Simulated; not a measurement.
# Angle-resolved view of monolayer HfNCl, strain +1 %

Wanted: the bands by layer, the work function or ionisation potential, and valence spectra of monolayer HfNCl, strain +1 %. Spin–orbit coupling is left out of the bands unless a step names it.

Method: DFT, PBEsol, plane-wave PAW, scalar-relativistic; PAW set soft_1.

### 1. Set-up

The cell holds 6 atoms: 2 Cl, 2 Hf and 2 N. Cell: a = 3.600 Å, b = 3.600 Å, c = 21.205 Å, α = 90.0°, β = 90.0°, γ = 120.0°. It derives from HfNCl. How the cell was made: sheets cut from a layered crystal; 1 sheet; biaxial strain (%): 1. Regions: L1, 1 atom (1 Cl); L2, 2 atoms (1 N and 1 Hf); L3, 2 atoms (1 Hf and 1 N); rest, 1 atom (1 Cl). Vacuum lies along c.

### 2. Relaxing the atoms

The cut or typed positions aren't at rest, and spectra shift with geometry, so the relaxation comes first. A dispersion term is on.

File input.yaml:

```yaml
crystal:
  lattice:
    - [3.600232766, 0.0, 0.0]
    - [-1.8001163825, 3.1178930341, 0.0]
    - [0.0, 0.0, 21.2052067751]
  atoms:
    - { symbol: Cl, position: [0.333333333, 0.666666667, 0.646313281] }
    - { symbol: Hf, position: [0.666666667, 0.333333333, 0.561207377] }
    - { symbol: "N", position: [0.0, 0.0, 0.540272788] }
    - { symbol: "N", position: [0.666666667, 0.333333333, 0.459727212] }
    - { symbol: Hf, position: [0.0, 0.0, 0.438792623] }
    - { symbol: Cl, position: [0.333333333, 0.666666667, 0.353686719] }
kpoints:
  mp_grid: { grid: [6, 6, 1] }
scf:
  occupations: { method: fermi_dirac, width: 0.02 }
  n_extra_bands: 8
hamiltonian:
  xc: pbesol
  pseudopotentials: { kind: paw, paw: { folder: soft_1 }, xc_functional: pbe }
  dispersion: d3bj
output:
  forces: true
  write_potential: true
  volumetric_format: []
relax:
  f_tol: 0.03
  max_steps: 45
```

On the command line:

```console
$ dft run input.yaml --threads 4 --pin off --max-ram 11264MiB --backend cpu --events-out ev --progress --plain --runs-dir out
```

Numbers of over 12 decimals in the logs are rounded to 6 here.

What it wrote:

```text
scf.n_extra_bands = 8 over 38 filled bands (N_el = 76.0): the run solves 46 bands
Engine: dft, x86_64-unknown-linux-gnu
Pseudopotentials: kind: paw
Pseudopotential: Cl, paw, valence charge 7, recommended cutoff 420 eV (normal), soft_1/Cl.paw
Pseudopotential: Hf, paw, valence charge 26, recommended cutoff 420 eV (normal), soft_1/Hf.paw
Pseudopotential: N, paw, valence charge 5, recommended cutoff 420 eV (normal), soft_1/N.paw
Functional definition: PBEsol
  exchange = pbesol_x
  correlation = pbesol_c
Crystal: 6 atoms, lattice volume = 238.031 Å³
Basis set: ecut = 420 eV, 4559 PW (Γ), exchange–correlation on 50×50×288 points (8 copies of the dense FFT grid, shifted against one another)
Bands: 46, of which v1, the nominal top of the filled ones, is band 38 counted from 1 (37 counted from 0)
Symmetry: 12 space group operations
Space group: P-3m1 (ITA 164), of the structure as read, at distance tolerance 6.2e-5 Å
k-points: 7 of 36
Non-local potential: Cl, projectors of the file, l = 0: 2, l = 1: 2, l = 2: 1
Non-local potential: Hf, projectors of the file, l = 0: 3, l = 1: 2, l = 2: 2, l = 3: 3
Non-local potential: N, projectors of the file, l = 0: 2, l = 1: 2, l = 2: 1
PAW form: soft (Blöchl's): semilocal exchange-correlation on the pseudo side does not see the compensation charge
PAW frozen core: Cl, regenerated for the run's functional, and the local potential with it (the file was generated under x = pbe(κ = 0.804, μ = 0.219515), c = pbe(β = 0.066725))
PAW frozen core: Hf, regenerated for the run's functional, and the local potential with it (the file was generated under x = pbe(κ = 0.804, μ = 0.219515), c = pbe(β = 0.066725))
PAW frozen core: N, regenerated for the run's functional, and the local potential with it (the file was generated under x = pbe(κ = 0.804, μ = 0.219515), c = pbe(β = 0.066725))
PAW one-centre angular grid: Cl, 110 points (default); XC on 64 Gauss nodes
PAW one-centre angular grid: Hf, 590 points (default); XC on 64 Gauss nodes
PAW one-centre angular grid: N, 110 points (default); XC on 64 Gauss nodes
Initial density: superposition of atomic densities (neutral atoms: chi_scale 0, normalization atom)
Initial wavefunctions: pseudopotential atomic-orbital guess
Functional: x = pbesol(κ = 0.804, μ = 0.123457), c = pbesol(β = 0.046)
SCF iter   1: F=—  HF=-34095.539775 eV  |F-HF|=—  |Δ(HF+E_count)|=         —  Δρ=8.71e-2  dr2=2.58e1  ethr=3.10e-3  ⟨swp⟩=7.6  Hψ=1383  notcnv=0
preconditioner: auto → Resta (q_TF=auto, 2.256 Å⁻¹)  ε∞=2.5  [insulator: Δε(μ)=2.778 eV  Ē_g=16.595 eV  σ=0.020 eV  W_gap=1.00  n_scr=56 (ndim 8)  ℏωp=20.4 eV  f_vac=0.580  D(μ)=0.00/eV (n_scr^D=0)  ε∞_Penn≈2.5  vacuum switching on, ρ_ref=2.0e-2 e/Å³]
SCF iter   2: F=—  HF=-34089.454728 eV  |F-HF|=—  |Δ(HF+E_count)|=    6.09e0  Δρ=4.20e-2  dr2=2.82e0  ethr=3.10e-3  ⟨swp⟩=3.7  Hψ=857  notcnv=0  defer=17
SCF iter   3: F=—  HF=-34088.841734 eV  |F-HF|=—  |Δ(HF+E_count)|=   6.13e-1  Δρ=1.42e-2  dr2=3.44e-1  ethr=3.10e-3  ⟨swp⟩=2.9  Hψ=625  notcnv=0  defer=14
SCF iter   4: F=—  HF=-34088.800410 eV  |F-HF|=—  |Δ(HF+E_count)|=   4.13e-2  Δρ=4.17e-3  dr2=5.75e-2  ethr=4.53e-4  ⟨swp⟩=3.3  Hψ=664  notcnv=0  defer=14
SCF iter   5: F=—  HF=-34088.776508 eV  |F-HF|=—  |Δ(HF+E_count)|=   2.39e-2  Δρ=1.20e-3  dr2=6.61e-3  ethr=7.56e-5  ⟨swp⟩=2.6  Hψ=598  notcnv=0  defer=14
SCF iter   6: F=—  HF=-34088.775098 eV  |F-HF|=—  |Δ(HF+E_count)|=   1.41e-3  Δρ=4.46e-4  dr2=8.08e-4  ethr=8.70e-6  ⟨swp⟩=3.1  Hψ=626  notcnv=0  defer=14
SCF iter   7: F=—  HF=-34088.775005 eV  |F-HF|=—  |Δ(HF+E_count)|=   9.36e-5  Δρ=2.18e-4  dr2=1.80e-4  ethr=1.06e-6  ⟨swp⟩=2.0  Hψ=574  notcnv=0  defer=14
SCF iter   8: F=-34088.774981 eV  HF=-34088.774984 eV  |F-HF|=3.17e-6  |Δ(HF+E_count)|=   2.11e-5  Δρ=5.75e-5  dr2=8.51e-6  ethr=2.96e-8  ⟨swp⟩=12.3  Hψ=3553  notcnv=0
SCF 1 converged in 8 iterations: F = -34088.774981 eV  dr2 = 8.51e-6
  greatest PAW one-centre occupation: 0.998 electrons in one spin orbital (limit 2), on the Hf atom at site 4 (counted from 0), in its partial waves of l = 3
relax step   1: F+E_penalty+E_count = -34088.77498057 eV  Δ(F+E_penalty+E_count) = +0.000e0 eV  max|allowed force component| = 2.967e-1 eV/Å  Δτ_max = 0.0000 Å  (8 SCF iters, dr2 threshold 2.25e-5 eV, accepted)
Initial density: handed on by an earlier stage of this run
Initial wavefunctions: those handed on with the density
iter 1 solved again at ethr=7.82e-5 eV; its pass at ethr=3.10e-3 eV (dr2=5.94e-2 eV) is discarded
SCF iter   1: F=—  HF=-34088.783215 eV  |F-HF|=—  |Δ(HF+E_count)|=         —  Δρ=3.72e-3  dr2=6.12e-2  ethr=7.82e-5  ⟨swp⟩=2.0  Hψ=1167  notcnv=0  defer=18
preconditioner: auto → Resta (q_TF=auto, 2.256 Å⁻¹)  ε∞=2.5  [insulator: Δε(μ)=2.302 eV  Ē_g=16.812 eV  σ=0.020 eV  W_gap=1.00  n_scr=56 (ndim 8)  ℏωp=20.4 eV  f_vac=0.596  D(μ)=0.00/eV (n_scr^D=0)  ε∞_Penn≈2.5  vacuum switching on, ρ_ref=2.0e-2 e/Å³]
SCF iter   2: F=—  HF=-34088.770745 eV  |F-HF|=—  |Δ(HF+E_count)|=   1.25e-2  Δρ=1.52e-3  dr2=4.94e-3  ethr=7.82e-5  ⟨swp⟩=3.3  Hψ=460  notcnv=0  defer=18
SCF iter   3: F=—  HF=-34088.769875 eV  |F-HF|=—  |Δ(HF+E_count)|=   8.70e-4  Δρ=8.66e-4  dr2=1.26e-3  ethr=6.50e-6  ⟨swp⟩=2.3  Hψ=571  notcnv=0  defer=18
SCF iter   4: F=—  HF=-34088.769747 eV  |F-HF|=—  |Δ(HF+E_count)|=   1.29e-4  Δρ=2.59e-4  dr2=1.26e-4  ethr=1.66e-6  ⟨swp⟩=2.0  Hψ=516  notcnv=0  defer=18
SCF iter   5: F=—  HF=-34088.769745 eV  |F-HF|=—  |Δ(HF+E_count)|=   1.63e-6  Δρ=8.19e-5  dr2=1.37e-5  ethr=1.65e-7  ⟨swp⟩=2.3  Hψ=583  notcnv=0  defer=18
SCF iter   6: F=-34088.769746 eV  HF=-34088.769747 eV  |F-HF|=1.29e-6  |Δ(HF+E_count)|=   1.70e-6  Δρ=2.89e-5  dr2=1.44e-6  ethr=7.24e-9  ⟨swp⟩=13.3  Hψ=3672  notcnv=0
SCF 2 converged in 6 iterations: F = -34088.769746 eV  dr2 = 1.44e-6
  greatest PAW one-centre occupation: 0.998 electrons in one spin orbital (limit 2), on the Hf atom at site 4 (counted from 0), in its partial waves of l = 0
relax step   2: F+E_penalty+E_count = -34088.76974553 eV  Δ(F+E_penalty+E_count) = +5.235e-3 eV  max|allowed force component| = 4.162e-1 eV/Å  Δτ_max = 0.1201 Å  (6 SCF iters, dr2 threshold 5.50e-6 eV, rejected (line search))
SCF iter   1: F=—  HF=-34088.802420 eV  |F-HF|=—  |Δ(HF+E_count)|=         —  Δρ=1.87e-3  dr2=1.76e-2  ethr=2.12e-4  ⟨swp⟩=5.1  Hψ=772  notcnv=0  defer=18
preconditioner: auto → Resta (q_TF=auto, 2.256 Å⁻¹)  ε∞=2.5  [insulator: Δε(μ)=2.353 eV  Ē_g=16.727 eV  σ=0.020 eV  W_gap=1.00  n_scr=56 (ndim 8)  ℏωp=20.4 eV  f_vac=0.591  D(μ)=0.00/eV (n_scr^D=0)  ε∞_Penn≈2.5  vacuum switching on, ρ_ref=2.0e-2 e/Å³]
SCF iter   2: F=—  HF=-34088.798410 eV  |F-HF|=—  |Δ(HF+E_count)|=   4.01e-3  Δρ=7.89e-4  dr2=1.37e-3  ethr=2.31e-5  ⟨swp⟩=3.0  Hψ=546  notcnv=0  defer=18
SCF iter   3: F=—  HF=-34088.798083 eV  |F-HF|=—  |Δ(HF+E_count)|=   3.27e-4  Δρ=4.21e-4  dr2=3.40e-4  ethr=1.80e-6  ⟨swp⟩=2.0  Hψ=548  notcnv=0  defer=18
SCF iter   4: F=—  HF=-34088.798038 eV  |F-HF|=—  |Δ(HF+E_count)|=   4.51e-5  Δρ=1.47e-4  dr2=4.98e-5  ethr=4.48e-7  ⟨swp⟩=2.0  Hψ=509  notcnv=0  defer=18
SCF iter   5: F=—  HF=-34088.798157 eV  |F-HF|=—  |Δ(HF+E_count)|=   1.19e-4  Δρ=4.88e-5  dr2=5.45e-6  ethr=6.56e-8  ⟨swp⟩=2.6  Hψ=516  notcnv=0  defer=18
SCF iter   6: F=—  HF=-34088.798157 eV  |F-HF|=—  |Δ(HF+E_count)|=   8.97e-8  Δρ=1.49e-5  dr2=4.30e-7  ethr=7.17e-9  ⟨swp⟩=2.7  Hψ=524  notcnv=0  defer=18
SCF iter   7: F=-34088.798157 eV  HF=-34088.798157 eV  |F-HF|=2.53e-8  |Δ(HF+E_count)|=   3.23e-8  Δρ=5.36e-6  dr2=5.71e-8  ethr=1.32e-10  ⟨swp⟩=12.1  Hψ=3298  notcnv=0
SCF 3 converged in 7 iterations: F = -34088.798157 eV  dr2 = 5.71e-8
relax step   3: F+E_penalty+E_count = -34088.79815711 eV  Δ(F+E_penalty+E_count) = -2.318e-2 eV  max|allowed force component| = 6.861e-2 eV/Å  Δτ_max = 0.0586 Å  (7 SCF iters, accepted)
SCF iter   1: F=—  HF=-34088.798570 eV  |F-HF|=—  |Δ(HF+E_count)|=         —  Δρ=3.49e-4  dr2=3.48e-4  ethr=1.80e-6  ⟨swp⟩=2.4  Hψ=678  notcnv=0  defer=18
preconditioner: auto → Resta (q_TF=auto, 2.256 Å⁻¹)  ε∞=2.5  [insulator: Δε(μ)=2.340 eV  Ē_g=16.746 eV  σ=0.020 eV  W_gap=1.00  n_scr=56 (ndim 8)  ℏωp=20.4 eV  f_vac=0.592  D(μ)=0.00/eV (n_scr^D=0)  ε∞_Penn≈2.5  vacuum switching on, ρ_ref=2.0e-2 e/Å³]
SCF iter   2: F=—  HF=-34088.798470 eV  |F-HF|=—  |Δ(HF+E_count)|=   9.96e-5  Δρ=1.42e-4  dr2=4.83e-5  ethr=4.58e-7  ⟨swp⟩=2.0  Hψ=494  notcnv=0  defer=18
SCF iter   3: F=—  HF=-34088.798605 eV  |F-HF|=—  |Δ(HF+E_count)|=   1.35e-4  Δρ=8.03e-5  dr2=1.23e-5  ethr=6.36e-8  ⟨swp⟩=2.0  Hψ=499  notcnv=0  defer=18
SCF iter   4: F=—  HF=-34088.798603 eV  |F-HF|=—  |Δ(HF+E_count)|=   2.41e-6  Δρ=2.26e-5  dr2=9.73e-7  ethr=1.62e-8  ⟨swp⟩=2.0  Hψ=506  notcnv=0  defer=18
SCF iter   5: F=—  HF=-34088.798603 eV  |F-HF|=—  |Δ(HF+E_count)|=   1.10e-7  Δρ=9.59e-6  dr2=1.56e-7  ethr=1.28e-9  ⟨swp⟩=3.0  Hψ=560  notcnv=0  defer=18
SCF iter   6: F=-34088.798603 eV  HF=-34088.798603 eV  |F-HF|=1.05e-8  |Δ(HF+E_count)|=   1.84e-8  Δρ=2.39e-6  dr2=1.04e-8  ethr=1.32e-10  ⟨swp⟩=11.4  Hψ=2855  notcnv=0
SCF 4 converged in 6 iterations: F = -34088.798603 eV  dr2 = 1.04e-8
relax step   4: F+E_penalty+E_count = -34088.79860280 eV  Δ(F+E_penalty+E_count) = -4.457e-4 eV  max|allowed force component| = 2.033e-2 eV/Å  Δτ_max = 0.0039 Å  (6 SCF iters, accepted)
NSCF: frozen V_eff on 7 k-points
the band table was solved once a step of the walk had ended and its energy, with any forces and stress, was formed, with the checks that follow a solve (1873 applications of the Hamiltonian). They found nothing against the state; the energy, forces and stress were not computed again (output.eigenvalues in the input reference)
SCF converged after 6 iterations
Free energy (F): -34088.798603 eV
Harris-Foulkes:  -34088.798603 eV  (|F-HF|=1.05e-8)
Internal energy: -34088.798603 eV  (E = F + TS)
E sigma→0 (E₀):  -34088.798603 eV
Fermi energy:    1.480224 eV
--- Per-component energies (eV) ---
  E_band       = -1044.839306
  E_kinetic    = 1376.183942
  E_local      = -98352.346646  (includes V_loc(G=0)·N_el)
  E_nonlocal   = 270.746870
  E_hartree    = 48363.176650
  E_xc         = -859.583877
  E_vxc        = -891.145913  (∫ρ·V_xc dr)
  E_paw        = -16684.656615  (= ΣΔE_a)
  E_vpaw       = -174.632247  (= ΣTr[D̂ρ^β])
  E_aug_tail   = 0.002037  (compensation charges beyond the density's cutoff)
  E_ewald      = 31796.128251
  E_disp       = -1.164387  (pairwise vdW)
  E_core_change = 2.715174  (= ΣΔE_core)
  E_smearing   = -0.000000  (= −TS)
  E_closure    = -0.000000  (closes the sum)
  Σ components = -34088.798603   (vs F -34088.798603, Δ=0.00e0)
--- Forces (eV/Å), atoms counted from 1 ---
  atom   1  Cl     0.00000000     0.00000000     0.00279086
  atom   2  Hf     0.00000000     0.00000000    -0.00631119
  atom   3  N     -0.00000000    -0.00000000    -0.02032661
  atom   4  N      0.00000000     0.00000000     0.02032661
  atom   5  Hf    -0.00000000    -0.00000000     0.00631119
  atom   6  Cl    -0.00000000    -0.00000000    -0.00279086
  max |Σ_I F_I| component: 9.25e-18 eV/Å
--- Band table (eV; the first three rows and the last of 7) ---
  k-point 0: bands = [... 34 lower, -0.9784, -0.9095, -0.9095, 0.3102, 3.7728, 3.7728, 4.1432, 5.0187, ... 4 higher]
  k-point 1: bands = [... 34 lower, -1.3366, -1.2263, -0.9209, 0.2154, 3.9774, 3.9856, 4.5368, 5.2542, ... 4 higher]
  k-point 2: bands = [... 34 lower, -1.5065, -1.0349, -0.7231, -0.1197, 4.3257, 4.3630, 5.0540, 5.6626, ... 4 higher]
  k-point 6: bands = [... 34 lower, -1.8006, -0.8965, -0.8965, 0.3007, 2.6475, 4.0020, 5.8188, 5.8188, ... 4 higher]
--- Relaxed structure (4 steps of the walk, 3 accepted, 0 SCFs on fresh bases) ---
  F+E_penalty+E_count = -34088.79860280 eV   max|allowed force component| = 2.033e-2 eV/Å
  atoms:
    - { symbol: Cl, position: [0.333333, 0.666667, 0.643368] }
    - { symbol: Hf, position: [0.666667, 0.333333, 0.560116] }
    - { symbol: N, position: [0, 0, 0.540136] }
    - { symbol: N, position: [0.666667, 0.333333, 0.459864] }
    - { symbol: Hf, position: [0, 0, 0.439884] }
    - { symbol: Cl, position: [0.333333, 0.666667, 0.356632] }
```

It took 23 s on 4 threads of Intel Xeon at 2.50GHz (Skylake/Cascade Lake), shared host; peak memory 0.65 GiB.

Relaxation path:

| step | energy less that of the first step (eV) | largest force component (eV/Å) |
| --- | --- | --- |
| 1 | 0.0000 | 0.2967 |
| 2 | 0.0052 | 0.4162 |
| 3 | -0.0232 | 0.0686 |
| 4 | -0.0236 | 0.0203 |

Relaxation step 2 was tried and not accepted.

The run keeps the 12 symmetry operations that it works with, so distortions that break them were not tested.

The atoms that moved most (Å):

| atom | dx | dy | dz | length |
| --- | --- | --- | --- | --- |
| Cl1 | 0.000 | 0.000 | -0.062 | 0.062 |
| Cl6 | 0.000 | 0.000 | 0.062 | 0.062 |
| Hf2 | 0.000 | 0.000 | -0.023 | 0.023 |
| Hf5 | 0.000 | 0.000 | 0.023 | 0.023 |

The relaxed structure:

```xyz
6
Lattice="3.6002 0.0000 0.0000 -1.8001 3.1179 0.0000 0.0000 0.0000 21.2052" Properties=species:S:1:pos:R:3
Cl    0.0000    2.0786   13.6428
Hf    1.8001    1.0393   11.8774
N     0.0000    0.0000   11.4537
N     1.8001    1.0393    9.7515
Hf    0.0000    0.0000    9.3278
Cl    0.0000    2.0786    7.5624
```

A gap read on the k-mesh alone can miss the band edges.

Numbers from this step:

```yaml
free_energy: -34088.7986 eV
fermi_energy: 1.480 eV
symmetry_operations: 12
gap_on_the_k_mesh: 2.337 eV
ionisation_potential_upper_face: 6.738 eV
upper_vacuum_level_less_the_lowest_empty_level_kohn_sham_affinity: 4.401 eV
ionisation_potential_lower_face: 6.738 eV
```

The relaxation ends 3.9 meV an atom lower, with a largest force component of 0.020 eV/Å.

### 3. Bands by layer

The main run: bands along the zone's path, the projected DOS and the planar potential.

File input.yaml:

```yaml
crystal:
  lattice:
    - [3.6002327655, -3.0e-10, 0.0]
    - [-1.8001163825, 3.1178930346, 0.0]
    - [0.0, 0.0, 21.2052067751]
  atoms:
    - { symbol: Cl, position: [0.3333333333, 0.6666666667, 0.6433684722] }
    - { symbol: Hf, position: [0.6666666667, 0.3333333333, 0.5601157609] }
    - { symbol: "N", position: [0.0, 0.0, 0.5401359503] }
    - { symbol: "N", position: [0.6666666667, 0.3333333333, 0.4598640497] }
    - { symbol: Hf, position: [0.0, 0.0, 0.4398842391] }
    - { symbol: Cl, position: [0.3333333333, 0.6666666667, 0.3566315278] }
kpoints:
  mp_grid: { grid: [12, 12, 1] }
scf:
  occupations: { method: fermi_dirac, width: 0.02 }
  n_extra_bands: 8
hamiltonian:
  xc: pbesol
  pseudopotentials: { kind: paw, paw: { folder: soft_1 }, xc_functional: pbe }
output:
  forces: true
  write_potential: true
  volumetric_format: []
  dos:
    projected: true
    de: 0.05
    e_range: [-30, 12]
    method: { smearing: { sigma: 0.12, scheme: gaussian } }
  eigenstates:
    kpoints:
      - [0.33333333, 0.33333333, 0.0]
      - [0.31666667, 0.31666667, 0.0]
      - [0.3, 0.3, 0.0]
      - [0.28333333, 0.28333333, 0.0]
      - [0.26666667, 0.26666667, 0.0]
      - [0.25, 0.25, 0.0]
      # [... 40 more points ...]
      - [0.36666667, 0.26666667, 0.0]
      - [0.35, 0.3, 0.0]
    e_range: [-8.0, 6.0]
    unfold:
      supercell_matrix: [[1, 0, 0], [0, 1, 0], [0, 0, 1]]
      layers:
        axis: 3
        edges: [0.167999, 0.428897, 0.571103, 0.572266, 0.832001]
```

What it wrote:

```text
[...]
Crystal: 6 atoms, lattice volume = 238.031 Å³
Basis set: ecut = 420 eV, 4559 PW (Γ), exchange–correlation on 50×50×288 points (8 copies of the dense FFT grid, shifted against one another)
Bands: 46, of which v1, the nominal top of the filled ones, is band 38 counted from 1 (37 counted from 0)
Symmetry: 12 space group operations
[...]
k-points: 19 of 144
[...]
SCF iter   1: F=—  HF=-34094.443813 eV  |F-HF|=—  |Δ(HF+E_count)|=         —  Δρ=8.74e-2  dr2=2.59e1  ethr=3.10e-3  ⟨swp⟩=7.9  Hψ=3703  notcnv=0
[...]
SCF iter  10: F=-34087.634268 eV  HF=-34087.634268 eV  |F-HF|=4.42e-9  |Δ(HF+E_count)|=   6.02e-8  Δρ=2.90e-6  dr2=1.01e-8  ethr=1.32e-10  ⟨swp⟩=22.8  Hψ=9620  notcnv=0
SCF 1 converged in 10 iterations: F = -34087.634268 eV  dr2 = 1.01e-8
[...]
NSCF: frozen V_eff on 48 k-points
SCF converged after 10 iterations
Free energy (F): -34087.634268 eV
[...]
Internal energy: -34087.634268 eV  (E = F + TS)
E sigma→0 (E₀):  -34087.634268 eV
Fermi energy:    1.496676 eV
[...]
--- Forces (eV/Å), atoms counted from 1 ---
  atom   1  Cl     0.00000000     0.00000000     0.06661781
  atom   2  Hf     0.00000000     0.00000000     0.03803260
  atom   3  N     -0.00000000    -0.00000000    -0.00942959
  atom   4  N      0.00000000     0.00000000     0.00942959
  atom   5  Hf    -0.00000000    -0.00000000    -0.03803260
  atom   6  Cl    -0.00000000    -0.00000000    -0.06661781
  max |Σ_I F_I| component: 5.09e-17 eV/Å
--- Band table (eV; the first three rows and the last of 19) ---
  k-point 0: bands = [... 34 lower, -0.9785, -0.9096, -0.9096, 0.3103, 3.7730, 3.7730, 4.1433, 5.0188, ... 4 higher]
  k-point 1: bands = [... 34 lower, -1.1048, -1.0698, -0.8922, 0.3182, 3.8343, 3.8507, 4.2201, 5.0842, ... 4 higher]
  k-point 2: bands = [... 34 lower, -1.3366, -1.2263, -0.9209, 0.2156, 3.9775, 3.9857, 4.5369, 5.2543, ... 4 higher]
  k-point 18: bands = [... 34 lower, -1.8005, -0.8964, -0.8964, 0.3009, 2.6476, 4.0021, 5.8189, 5.8189, ... 4 higher]
```

Elapsed: 26 s, on 4 threads; peak memory 0.76 GiB; 81 s of CPU time.

The column dr2 measures how far the density is from self-consistency, as an energy; F and HF (Harris–Foulkes) agree once it is small.

This step gave:

```yaml
free_energy: -34087.6343 eV
fermi_energy: 1.497 eV
gap_on_the_k_mesh: 2.329 eV
zero_of_energy: valence-band maximum
share_of_occupied_states_in_no_projected_shell: 0.003 of the occupied states in the window
ionisation_potential_upper_face: 6.730 eV
ionisation_potential_lower_face: 6.730 eV
```

A(k,E), total over k along the path and E. Zero: valence-band maximum.

Values in eV⁻¹, 12 rows by 16 columns, each cell a mean:
```
3.3 3.1 1.8 1.8 2.2 2.1 1.6 1.7 2.4 2.2 2.5 2.7 2.5 2.8 3.1 3.3
0.2 0.8 2.3 2.3 1.7 2.1 2.7 2.5 1.6 1.6 1.3 1.7 2.1 2.0 0.7 0.2
1.0 0.7 0.9 1.2 2.0 2.4 2.7 2.6 2.2 1.8 1.6 1.2 1.0 0.6 0.7 0.9
0.9 0.8 0.2 0.0 0.1 0.1 0.1 0.1 0.1 0.0 0.0 0.0 0.1 0.5 0.9 0.9
0.1 0.0 0.0 0.0 0.0 0.0 0.0 0.0 0.0 0.0 0.0 0.0 0.0 0.0 0.0 0.1
0.8 0.3 0.1 0.1 0.4 0.9 1.0 1.0 0.6 0.2 0.1 0.1 0.1 0.1 0.3 0.8
1.1 1.5 1.7 1.2 0.7 0.6 1.1 0.8 0.8 1.2 1.7 2.1 2.1 2.0 1.6 1.1
2.6 2.6 2.5 3.3 4.0 4.0 3.7 4.0 4.1 3.4 2.8 2.3 1.8 1.9 2.0 2.6
2.2 2.5 2.4 2.2 2.5 2.0 1.9 2.0 2.1 2.8 2.6 2.9 3.5 3.1 3.2 2.4
3.4 2.9 3.0 3.2 3.0 3.4 3.5 3.5 3.2 2.9 2.7 2.7 2.6 2.8 2.7 3.3
1.1 1.1 0.9 0.7 0.5 0.1 0.1 0.1 0.4 0.9 1.0 1.0 0.9 0.9 0.8 1.0
0.0 0.0 0.0 0.0 0.0 0.0 0.0 0.0 0.0 0.0 0.0 0.1 0.1 0.1 0.0 0.0
```
Columns: k along the path (Å⁻¹) from 0 to 2.75; rows upwards: E (eV) from -6.52 to 6.26.

A(k,E), top over k along the path and E. Zero: valence-band maximum.

Values in eV⁻¹, 12 rows by 16 columns, each cell a mean:
```
0.90 0.84 0.51 0.48 0.63 0.70 0.60 0.64 0.73 0.63 0.68 0.74 0.71 0.81 0.85 0.90
0.04 0.19 0.50 0.51 0.42 0.53 0.75 0.66 0.40 0.38 0.26 0.33 0.40 0.38 0.14 0.04
0.15 0.11 0.11 0.22 0.44 0.53 0.57 0.55 0.49 0.39 0.31 0.18 0.13 0.07 0.11 0.15
0.11 0.09 0.03 0.01 0.01 0.02 0.02 0.02 0.02 0.01 0.01 0.01 0.01 0.05 0.09 0.11
0.01 0.01 0.01 0.01 0.01 0.01 0.01 0.01 0.01 0.01 0.01 0.01 0.01 0.01 0.01 0.01
0.04 0.02 0.01 0.02 0.09 0.18 0.19 0.20 0.13 0.04 0.02 0.01 0.01 0.01 0.02 0.04
0.17 0.20 0.24 0.23 0.18 0.21 0.40 0.28 0.22 0.28 0.29 0.27 0.25 0.23 0.19 0.19
0.51 0.62 0.66 0.90 1.34 1.49 1.42 1.53 1.47 1.05 0.84 0.68 0.54 0.50 0.45 0.53
0.90 0.94 0.87 0.83 0.85 0.50 0.42 0.46 0.62 0.93 0.74 0.86 1.03 0.99 1.17 0.95
1.09 0.92 0.95 0.81 0.60 0.66 0.71 0.68 0.63 0.69 0.92 0.98 0.96 0.98 0.84 1.05
0.33 0.32 0.24 0.16 0.12 0.03 0.02 0.02 0.08 0.17 0.20 0.21 0.20 0.22 0.23 0.32
0.01 0.01 0.01 0.01 0.01 0.01 0.01 0.01 0.01 0.01 0.01 0.02 0.03 0.02 0.01 0.01
```
Columns: k along the path (Å⁻¹) from 0 to 2.75; rows upwards: E (eV) from -6.52 to 6.26.

[end of part 1 of 2]

[Logs are printed without paths, hosts, clocks, repeated set-up lines and the standing remarks that a program may print on its own settings, such as how far it seeks lower states.]

[Hosts, paths, dates, database ids (printed as entryN), source tags and the programs' standing remarks are cut or masked in the printed files.]

[Maps of the electrostatic potential energy from the program leave out the sawtooth potential of an applied field or a dipole correction, so their vacuum need not be flat; work functions include it.]
